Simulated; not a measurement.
# SnTe (Fm-3m): energy less the reference against volume, fitted and tested on a withheld row

The database entry behind the starting cell differs from later determinations by our own check (about 0.3 % short), so it need not match the best structure at ambient conditions.

System: SnTe (Fm-3m), 1 Sn and 1 Te in the cell. From the study “Phonons of SnTe (Fm-3m) against volume”.

Method: DFT PBEsol, scalar-relativistic, plane waves, PAW; PAW set soft_1. Settings shared by all rows: cutoff 420 eV. At volume ratio 1.04 and 1.06 the gap on the mesh is under 0.05 eV, where mesh and smearing no longer suit, so these members are left out. Spin-orbit coupling is left out, which can matter for the heavy elements here. The PAW files were made for PBE; the program adapts parts of them to the functional of the run, but their partial waves stay those of PBE, an approximation that was not tested in this session. Only the zone centre was solved, so an instability at another wavevector cannot show here.

Each row is one cell with its response, relaxed at fixed volume as far as symmetry leaves anything free; energies are extrapolated to zero smearing, and E0 is that at rest; imaginary frequencies occur in the series; members with a gap under 0.05 eV are left out; shape and atoms are relaxed in each cell where symmetry leaves them free.

Computed values, one withheld:

```csv
volume (Å³/atom),energy less the reference (meV/atom)
27.973,55.74
28.595,?
29.217,18.57
29.838,7.96
30.46,1.93
30.771,0.48
31.081,0.00
31.703,1.75
```

Q: What energy less the reference should the row at volume = 28.595 Å³/atom hold? Fit a suitable law to the other rows.

**Law.** Energy against volume follows the Birch–Murnaghan form, which is a polynomial in the Eulerian strain: third order, a cubic in t = (V/30.46)^(−2/3) − 1. In symbols, E = c0 + c1 t + c2 t² + c3 t³, with energy less the reference in meV/atom.

**Fit.** Least squares on 7 rows gives c0 = 1.9285, c1 = 287.103, c2 = 10715.3 and c3 = 2305.24.

```csv
volume (Å³/atom),t,computed,fit,computed − fit
27.973,0.058426,55.74,55.741,-0.001
29.217,0.028165,18.57,18.566,0.004
29.838,0.013849,7.96,7.966,-0.006
30.46,0,1.93,1.929,0.001
30.771,-0.0067493,0.48,0.478,0.002
31.081,-0.013365,0.00,0.000,0.000
31.703,-0.026312,1.75,1.751,-0.001
```

The slope vanishes at t = -0.01346, so the minimum lies at V = 30.46 × (1 + t)^(−3/2) = 31.09 Å³/atom. There B = V d²E/dV² = (4/9)(1 + t)² (d²E/dt²) / V = 47.4 GPa.

**Prediction.** At volume = 28.595 Å³/atom, t = 0.043021, so the law predicts 34.296 meV/atom. The computed value is 34.30 meV/atom, within one unit of its last digit of the prediction. The row lies between fitted rows, so this is an interpolation. The miss is of the size of the rounding of the printed values.

Measured cost of this study's runs, whether or not they are used above (PBEsol, SnTe, 2 atoms, cutoff 420 eV), all on 4 threads of Intel Xeon at 2.60GHz (Ice Lake), shared host:

| run | k-mesh | runs | wall time |
| --- | --- | --- | --- |
| cell relaxation | 10×10×10 | 1 | 3.2 s |
| cell relaxation | 12×12×12 | 1 | 2.7 s |
| DFPT phonons | 12×12×12 | 8 | 9.4 to 11 s each |
| SCF | 12×12×12 | 7 | 0.99 to 1.2 s each |

[Logs are printed without paths, hosts, clocks, repeated set-up lines and the standing remarks that a program may print on its own settings, such as how far it seeks lower states.]

[Hosts, paths, dates, database ids (printed as entryN), source tags and the programs' standing remarks are cut or masked in the printed files.]
